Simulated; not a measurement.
# Pnnm (COD entry) AlH3, size series (48 atoms): cheaper and dearer calculations compared, part 2 of 2

Aim: see how far forces, energy, pressure and gap of Pnnm (COD entry) AlH3, size series (48 atoms) move when the settings change, and what each change costs. A setting counts as converged where the r.m.s. difference of forces stays under 1 % of the r.m.s. force.

Kohn-Sham DFT, PBE, PAW (set soft_2), plane waves.

The cell: 12 Al and 36 H. The cell is under 6 Å thick along one periodic direction.

So far. Step 6 (Accuracy high): Forces differ from the reference by 0.02 meV/Å r.m.s., 0.0054 % of their size, well within a tolerance of 1 %. Step 7 (Another setting: hamiltonian.xc = "revpbe"): Forces differ from the reference by 6.0 meV/Å r.m.s., 1.6 % of their size; the pressure by +1.1 GPa and the gap by +0.12 eV.

### Step 9. What the reference run shows (continued)

Valence density in the ab plane at fractional z = 0.000, with atoms of Al and H within 0.2 Å of it. It is the smooth field of the valence electrons, not physical close to the nuclei.

Ten even steps from '0' (0.0 e/Å³) to '9' (1.6 e/Å³), each cell a mean:
```
210001365211233210001365211233
310001121001366310001121001366
310001100000388310001100000388
110122210000133110122210000133
000136510000000000136510000000
000139720000000000139720000000
000014320000000000014320000000
000001110000000000001110000000
000001000010000000001000010000
000000000010000000000000010000
000001000000000000001000000000
000001001110000000001001110000
000000012220000000000012220000
000000013741000000000013741000
000000013962000000000013962000
111000002432101111000002432101
474100001111011474100001111011
596100011100002596100011100002
343111233210002343111233210002
221111497310011221111497310011
```
Columns run along a (10.8 Å), rows up along b (7.4 Å). Atoms in or near the plane, at fractional coordinates: Al at (0.25, 0.50), Al at (0.39, 0.08), Al at (0.11, 0.92), H at (0.25, 0.00), H at (0.05, 0.13), H at (0.45, 0.87), H at (0.31, 0.28), H at (0.19, 0.72), Al at (0.75, 0.50), Al at (0.89, 0.08), Al at (0.61, 0.92), H at (0.75, 0.00), H at (0.55, 0.13), H at (0.95, 0.87) and more.

Mean Löwdin charges: Al +0.72, H -0.21 e (they miss 1.2 % of the electrons, so they add up to more than the cell's charge). The largest share in the top eV of filled states is H s (86 % of the projected weight), and in the lowest eV of empty states Al s (56 % of the projected weight).

### Step 10. Structure statistics

Bonds and neighbours are counted at the geometry of the runs.

Density 1.31 g/cm³, 9.523 Å³ an atom.

g(r), total and by pair (bins of 0.2 Å):

```
r (Å)  total   H-H  H-Al  Al-Al
 1.60   1.35  0.00  3.60   0.00
 1.80   2.43  0.00  6.50   0.00
 2.00   0.00  0.00  0.00   0.00
 2.20   0.67  1.19  0.00   0.00
 2.40   1.94  3.46  0.00   0.00
 2.60   1.25  2.06  0.00   1.47
 2.80   0.33  0.58  0.00   0.00
 3.00   0.83  0.99  0.71   0.00
 3.20   0.49  0.00  0.65   4.01
 3.40   0.60  0.40  0.56   2.64
 3.60   1.12  0.81  1.77   0.00
 3.80   2.03  1.72  2.82   0.00
 4.00   1.43  1.41  1.71   0.00
 4.20   0.46  0.31  0.76   0.00
 4.40   0.80  1.19  0.35   0.00
 4.60   1.41  1.78  0.31   4.71
 4.80   0.89  0.53  1.58   0.00
 5.00   0.46  0.54  0.27   0.83
 5.20   1.19  1.44  0.75   1.51
 5.40   1.26  1.50  0.71   2.45
 5.60   0.66  0.46  1.08   0.00
 5.80   1.15  1.07  1.20   1.51
 6.00   1.29  0.62  2.52   0.00
 6.20   1.08  1.56  0.53   0.00
 6.40   0.83  0.82  0.74   1.51
 6.60   0.87  1.06  0.62   0.69
 6.80   1.00  0.68  1.30   1.98
 7.00   1.17  1.21  1.30   0.00
```

Bonds by pair of elements; cutoffs follow the first minimum of g(r), held within bounds set by covalent radii, and pairs that aren't listed don't count as bonded:

```
pair A-B  cutoff (Å)  bonds  mean length (Å)  spread (Å)  shortest (Å)  B about A  A about B
    H-Al        2.17     72             1.74       0.053          1.67          2          6
```

How many atoms have how many bonded neighbours:

```
element  mean   2   6
     Al     6   0  12
      H     2  36   0
```

Bond angles, per cent of each kind in bins of 5°:

```
angle (°)  H-Al-H  Al-H-Al
    75–80     8.9      0.0
    80–85     4.4      0.0
    85–90    26.7      0.0
    90–95    31.1      0.0
   95–100     0.0      0.0
  100–105     4.4     22.2
  105–110     0.0      0.0
  110–115     4.4      0.0
  115–120     0.0      0.0
  120–125     0.0     44.4
  125–130     0.0      0.0
  130–135     0.0      0.0
  135–140     0.0      0.0
  140–145     0.0      0.0
  145–150     0.0      0.0
  150–155     0.0      0.0
  155–160     0.0      0.0
  160–165     0.0      0.0
  165–170     4.4      0.0
  170–175     8.9     22.2
  175–180     6.7     11.1
```

Bond angles (no mean is given where the spread exceeds 20°):

```
  angle  count  mean (°)  spread (°)
 H-Al-H    180         -           -
Al-H-Al     36         -           -
```

By these cutoffs all Al atoms have 6 and all H atoms have 2 bonded neighbours.

Local excerpt of 11 atoms (numbers count through the whole input) about H7, whose charge lies farthest from its element's mean; x, y, z are measured from there.

```
atom      x      y      z  distance (Å)  bonds  Löwdin charge (e)     Fx     Fy  Fz (eV/Å)
  H7   0.00   0.00   0.00          0.00      2              -0.27   0.00   0.00       0.00
Al29  -1.55   0.62   0.00          1.67      6               0.71   0.58  -0.04       0.00
 Al6   1.55  -0.62   0.00          1.67      6               0.71  -0.58   0.04       0.00
 H24   0.67  -2.04   0.00          2.15      2              -0.26   0.13  -0.78       0.00
 H47  -0.67   2.04   0.00          2.15      2              -0.26  -0.13   0.78       0.00
 H35  -1.41   0.57  -1.78          2.34      2              -0.19  -0.58  -0.14       0.31
 H40  -1.41   0.57   1.78          2.34      2              -0.19  -0.58  -0.14      -0.31
 H12   1.41  -0.57  -1.78          2.34      2              -0.19   0.58   0.14       0.31
 H15   1.41  -0.57   1.78          2.34      2              -0.19   0.58   0.14      -0.31
 H19   2.19   0.96   0.00          2.39      2              -0.19  -0.04   0.74       0.00
 H44  -2.19  -0.96   0.00          2.39      2              -0.19   0.04  -0.74       0.00
```

The column of bonds counts only the pairs H-Al within 2.17 Å; other neighbours, such as metal atoms beside each other in a compound, aren't counted, and periodic images can show an atom twice.

### Step 11. Summary of results

```json
{"free energy per atom": "-146.2299 eV/atom", "density": "1.308 g/cm³", "pressure": "0.2573 GPa", "r.m.s. force component": "0.3672 eV/Å", "gap (highest filled to lowest empty level)": "3.243 eV", "wall time of the 6 DFT runs": "12 s"}
```

In words: Tightening the reference moves its forces by 0.0054 % with the preset high at the same cutoff, within the tolerance. No finished run tests a higher cutoff or a denser k-mesh on its own, so convergence there is open. Of the other numerical variants, cutoff 350 eV (0.36 %) stays within 1 % of the reference; Γ point alone (37 %) lies over 1 %.

The highest filled and lowest empty levels differ by 3.24 eV on the run's k-points; the mesh holds the band edges only if they fold onto it, so the gap at this level can be narrower or closed, while semilocal functionals tend to narrow gaps against experiment. With the cutoffs above, all Al atoms have 6 and all H atoms have 2 bonded neighbours.

**Limits.** In the spin-polarised runs the search for a state of lower energy was switched off. The geometry starts from published positions and isn't relaxed at this level: its force components are 0.37 eV/Å r.m.s. The stress is far from hydrostatic: its diagonal is -0.7, 3.3, -1.8 GPa, compression counted positive.

Measured cost of this study's runs, whether or not they are used above (AlH3, 48 atoms), all on 4 threads of Arm Neoverse V1, shared host:

| run | level | k-mesh | cutoff | runs | wall time |
| --- | --- | --- | --- | --- | --- |
| SCF and DOS | PBE | 1×1×2 | 420 eV | 2 | 2 to 2.2 s each |
| SCF and DOS (altered settings) | PBE | 1×1×1 | 420 eV | 1 | 1.3 s |
| SCF and DOS | PBE, spin-polarised | 1×1×2 | 420 eV | 1 | 2.7 s |
| SCF and DOS | PBE | 1×1×2 | 350 eV | 1 | 1.6 s |
| SCF and DOS | revPBE | 1×1×2 | 420 eV | 1 | 2 s |

[Logs are printed without paths, hosts, clocks, repeated set-up lines and the standing remarks that a program may print on its own settings, such as how far it seeks lower states.]

[Hosts, paths, dates, database ids (printed as entryN), source tags and the programs' standing remarks are cut or masked in the printed files.]
